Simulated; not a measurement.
# Sn2S3 (Ottemannite): how G0W0 depends on its starting point

Aim: G0W0 for Sn2S3 (Ottemannite) on several starting functionals, at one mesh, band count and screening cutoff.

Method: G0W0 on several functionals, plane waves, PAW.

Most raw output is cut from this account.

In doubt: masses and optical values from hybrid runs of this build are listed as unsure (steps 3, 4), which bears on the screening that GW takes from such a start.

## 1. Starting point

It takes space group Pnma (No. 62, orthorhombic). The conventional cell has a = 8.878 Å, b = 3.751 Å, c = 14.020 Å, α = 90.00°, β = 90.00°, γ = 90.00°. Nearest to Sn lie 6 S at 2.50 to 2.60 Å. Sn has 4 S at 2.65 to 3.14 Å nearest. Nearest to S lie 4 Sn at 2.57 to 3.14 Å. Nearest to S lie 3 Sn at 2.56 to 2.77 Å. S has 3 Sn at 2.50 to 2.65 Å nearest. Farther neighbours and most contacts between anions are not listed.

The cell and positions come from the Crystallography Open Database and are kept as given unless a step says otherwise. The default PAW set here is soft_2. Its files were made with PBE.

## 2. G0W0 on r2SCAN

Now the one-shot GW correction: screening in the RPA, then the self-energy of the levels asked for.

This step: G0W0 on r2SCAN, plane waves, PAW.

File input.yaml:

```yaml
crystal:
  lattice:
    - [8.878, 0.0, 0.0]
    - [0.0, 3.751, 0.0]
    - [0.0, 0.0, 14.02]
  atoms:
    - { symbol: Sn, position: [0.16494, 0.25, 0.05195] }
    - { symbol: Sn, position: [0.33506, 0.75, 0.55195] }
    - { symbol: Sn, position: [0.66494, 0.25, 0.44805] }
    - { symbol: Sn, position: [0.83506, 0.75, 0.94805] }
    - { symbol: Sn, position: [0.48509, 0.75, 0.16936] }
    - { symbol: Sn, position: [0.01491, 0.25, 0.66936] }
    - { symbol: Sn, position: [0.98509, 0.75, 0.33064] }
    - { symbol: Sn, position: [0.51491, 0.25, 0.83064] }
    - { symbol: S, position: [0.98047, 0.75, 0.1064] }
    - { symbol: S, position: [0.51953, 0.25, 0.6064] }
    - { symbol: S, position: [0.48047, 0.75, 0.3936] }
    - { symbol: S, position: [0.01953, 0.25, 0.8936] }
    - { symbol: S, position: [0.33879, 0.75, 0.99524] }
    - { symbol: S, position: [0.16121, 0.25, 0.49524] }
    - { symbol: S, position: [0.83879, 0.75, 0.50476] }
    - { symbol: S, position: [0.66121, 0.25, 0.00476] }
    - { symbol: S, position: [0.28631, 0.25, 0.21246] }
    - { symbol: S, position: [0.21369, 0.75, 0.71246] }
    - { symbol: S, position: [0.78631, 0.25, 0.28754] }
    - { symbol: S, position: [0.71369, 0.75, 0.78754] }
kpoints:
  mp_grid: { grid: [2, 4, 2] }
hamiltonian:
  xc: r2scan
scf:
  occupations: { method: fixed }
gw:
  n_empty_bands: 420
  ecut_chi: 54
  qp_bands: [v4, c4]
  qp_kpoints: band_edges
  screening: { model: contour_deformation }
```

Started as:

```bash
> dft run input.yaml --threads 24 --pin off --max-ram 82944MiB --backend cuda --events-out ev --progress --plain --runs-dir out --devices 1 --max-vram 78GiB
```

Elapsed: 18 s, on 1 × NVIDIA GB200 (shared by 2 runs) with 24 threads of Arm Neoverse V2, shared host; peak memory 5.1 GiB.

Numbers from this step:

- bands summed: 512
- RPA ε∞ on this mesh (eigenvalues): 8.264, 8.282, 8.516
- plane waves in the screening matrix: 423
- q-points in the mesh: 16
- G0W0 gap on the mesh: 1.392 eV
- k of the valence top: 0, 0, 0
- k of the conduction bottom: 0, 0, -0.5
- starting gap on the mesh: 0.8819 eV
- Z at the valence top: 0.7678
- Z at the conduction bottom: 0.7838
- least direct G0W0 gap on the computed points: 1.415 eV

The gap on the mesh goes from 0.88 eV to 1.39 eV, a correction of +0.51 eV, though a band edge has moved to another state.

## 3. G0W0 on HSE06

One-shot GW remembers its start. Another functional's orbitals and levels show by how much.

This step: G0W0 on HSE06, plane waves, PAW.

Changes to input.yaml since step 2:

```diff
@@ -29,3 +29,3 @@
 hamiltonian:
-  xc: r2scan
+  xc: hse06
 scf:
```

Run time: 56 s. Hardware: 1 × NVIDIA GB200 (shared by 2 runs) with 24 threads; peak memory 4.3 GiB; 4 min of CPU time.

Numbers from this step:

```
bands summed                                 : 512
RPA ε∞ on this mesh (eigenvalues)            : 7.133, 7.189, 7.577
plane waves in the screening matrix          : 423
q-points in the mesh                         : 16
G0W0 gap on the mesh                         : 1.547 eV
k of the valence top                         : 0, 0, 0
k of the conduction bottom                   : 0, 0, -0.5
starting gap on the mesh                     : 1.280 eV
Z at the valence top                         : 0.7856
Z at the conduction bottom                   : 0.8011
least direct G0W0 gap on the computed points : 1.570 eV
```

Against the run with 2×4×2 mesh, 420 empty bands, screening to 54 eV on r2SCAN, the gap moves by +0.15 eV, while the start moved by +0.40 eV.

## 4. G0W0 on PBE0

This step: G0W0 on PBE0, plane waves, PAW.

Changes to input.yaml since step 3:

```diff
@@ -29,3 +29,3 @@
 hamiltonian:
-  xc: hse06
+  xc: pbe0
 scf:
```

It took 56 s on 1 × NVIDIA GB200 (shared by 2 runs) with 24 threads; peak memory 4.3 GiB; 3.9 min of CPU time.

Numbers from this step:

| Property | Result |
| --- | --- |
| bands summed | 512 |
| RPA ε∞ on this mesh (eigenvalues) | 6.241, 6.294, 6.704 |
| plane waves in the screening matrix | 423 |
| G0W0 gap on the mesh | 1.707 eV |
| k of the valence top | 0, 0, 0 |
| k of the conduction bottom | 0, -0.5, -0.5 |
| starting gap on the mesh | 1.934 eV |
| least direct G0W0 gap on the computed points | 1.728 eV |

Against the run with 2×4×2 mesh, 420 empty bands, screening to 54 eV on HSE06, the gap moves by +0.16 eV, while the start moved by +0.65 eV.

## 5. The starts together

All on the 2×4×2 mesh with 420 empty bands and screening to 54 eV. Times are wall times on 1 × NVIDIA GB200 (shared by 2 runs) with 24 threads of Arm Neoverse V2, shared host, good to a factor of about two.

| start | starting gap (eV) | shift (eV) | G0W0 gap (eV) | RPA ε∞ (harmonic mean) | Z (valence, conduction) | time |
| --- | --- | --- | --- | --- | --- | --- |
| r2SCAN | 0.88 | +0.51 | 1.39 | 8.35 | 0.77, 0.78 | 18 s |
| HSE06 | 1.28 | +0.27 | 1.55 | 7.29 | 0.79, 0.80 | 56 s |
| PBE0 | 1.93 | −0.23 | 1.71 | 6.41 | 0.80, 0.82 | 56 s |

The parts of the quasiparticle energy at the two band edges (eV; QP = start + Σx + Σc − Vxc):

| run | edge | start | Σx | Σc | Vxc | Z | QP |
| --- | --- | --- | --- | --- | --- | --- | --- |
| r2SCAN | valence top | 7.53 | -17.15 | 1.52 | -15.74 | 0.77 | 7.64 |
| r2SCAN | conduction bottom | 8.45 | -10.58 | -2.92 | -14.08 | 0.78 | 9.03 |
| HSE06 | valence top | 7.30 | -17.13 | 1.46 | -15.92 | 0.79 | 7.55 |
| HSE06 | conduction bottom | 8.60 | -10.25 | -2.96 | -13.71 | 0.80 | 9.09 |
| PBE0 | valence top | 6.96 | -17.16 | 1.41 | -16.26 | 0.80 | 7.47 |
| PBE0 | conduction bottom | 8.90 | -10.32 | -2.85 | -13.45 | 0.82 | 9.18 |

For a hybrid start, Vxc holds its share of exact exchange. Where G0W0 reorders the edges (r2SCAN and HSE06), the two states listed lie further apart at the start than the starting gap.

## 6. Results

```yaml
g0w0_r2scan: 1.39 eV (start 0.88 eV)
g0w0_hse06: 1.55 eV (start 1.28 eV)
g0w0_pbe0: 1.71 eV (start 1.93 eV)
known_limits: not at the basis limit; no spin-orbit coupling; coarse k mesh
```

**Reading.** The starting gaps span 1.05 eV and the G0W0 gaps 0.31 eV. Between r2SCAN and PBE0, 0.31 eV of the 1.05 eV survives, 30 %. PBE0 screens less than r2SCAN (ε∞ 6.41 against 8.35). Of the 0.31 eV by which its G0W0 gap is higher, the correlation part gives +0.17 eV, and exchange with the one-particle terms, which follow the orbitals, +0.14 eV. On PBE0 the correction is negative: that start lies above its own G0W0 value. The smallest correction, −0.23 eV, is on PBE0, the start nearest to reproducing itself, though another is as near within the errors. Bands and cutoff are finite, so the gap is not at the basis limit. The miss can reach some tenths of an eV and take either sign; the mesh is an error of its own. The 2×4×2 mesh is coarse for this cell (its supercell is 15 Å along the shortest edge). The RPA ε∞ on it, from the r2SCAN start, is 8.26, 8.28 and 8.52; such meshes misread the long-range screening, most where the gap is narrow. The program warns that the mesh is coarse for exact exchange, which bears on the hybrid start's gap. The many-body steps are scalar-relativistic: spin-orbit coupling is not in them.

[Paths, hosts, dates, memory and timing lines, banners, echoed tables and standing remarks are left out of the program output.]

[Logs are printed without paths, hosts, clocks, repeated set-up lines and the standing remarks that a program may print on its own settings, such as how far it seeks lower states.]

[Runs of the session that timed out or met a known fault of the program may be left out.]

[Cells called generated may have been cut or substituted from an entry of the Crystallography Open Database or the Materials Project.]

[Hosts, paths, dates, database ids (printed as entryN), source tags and the programs' standing remarks are cut or masked in the printed files.]
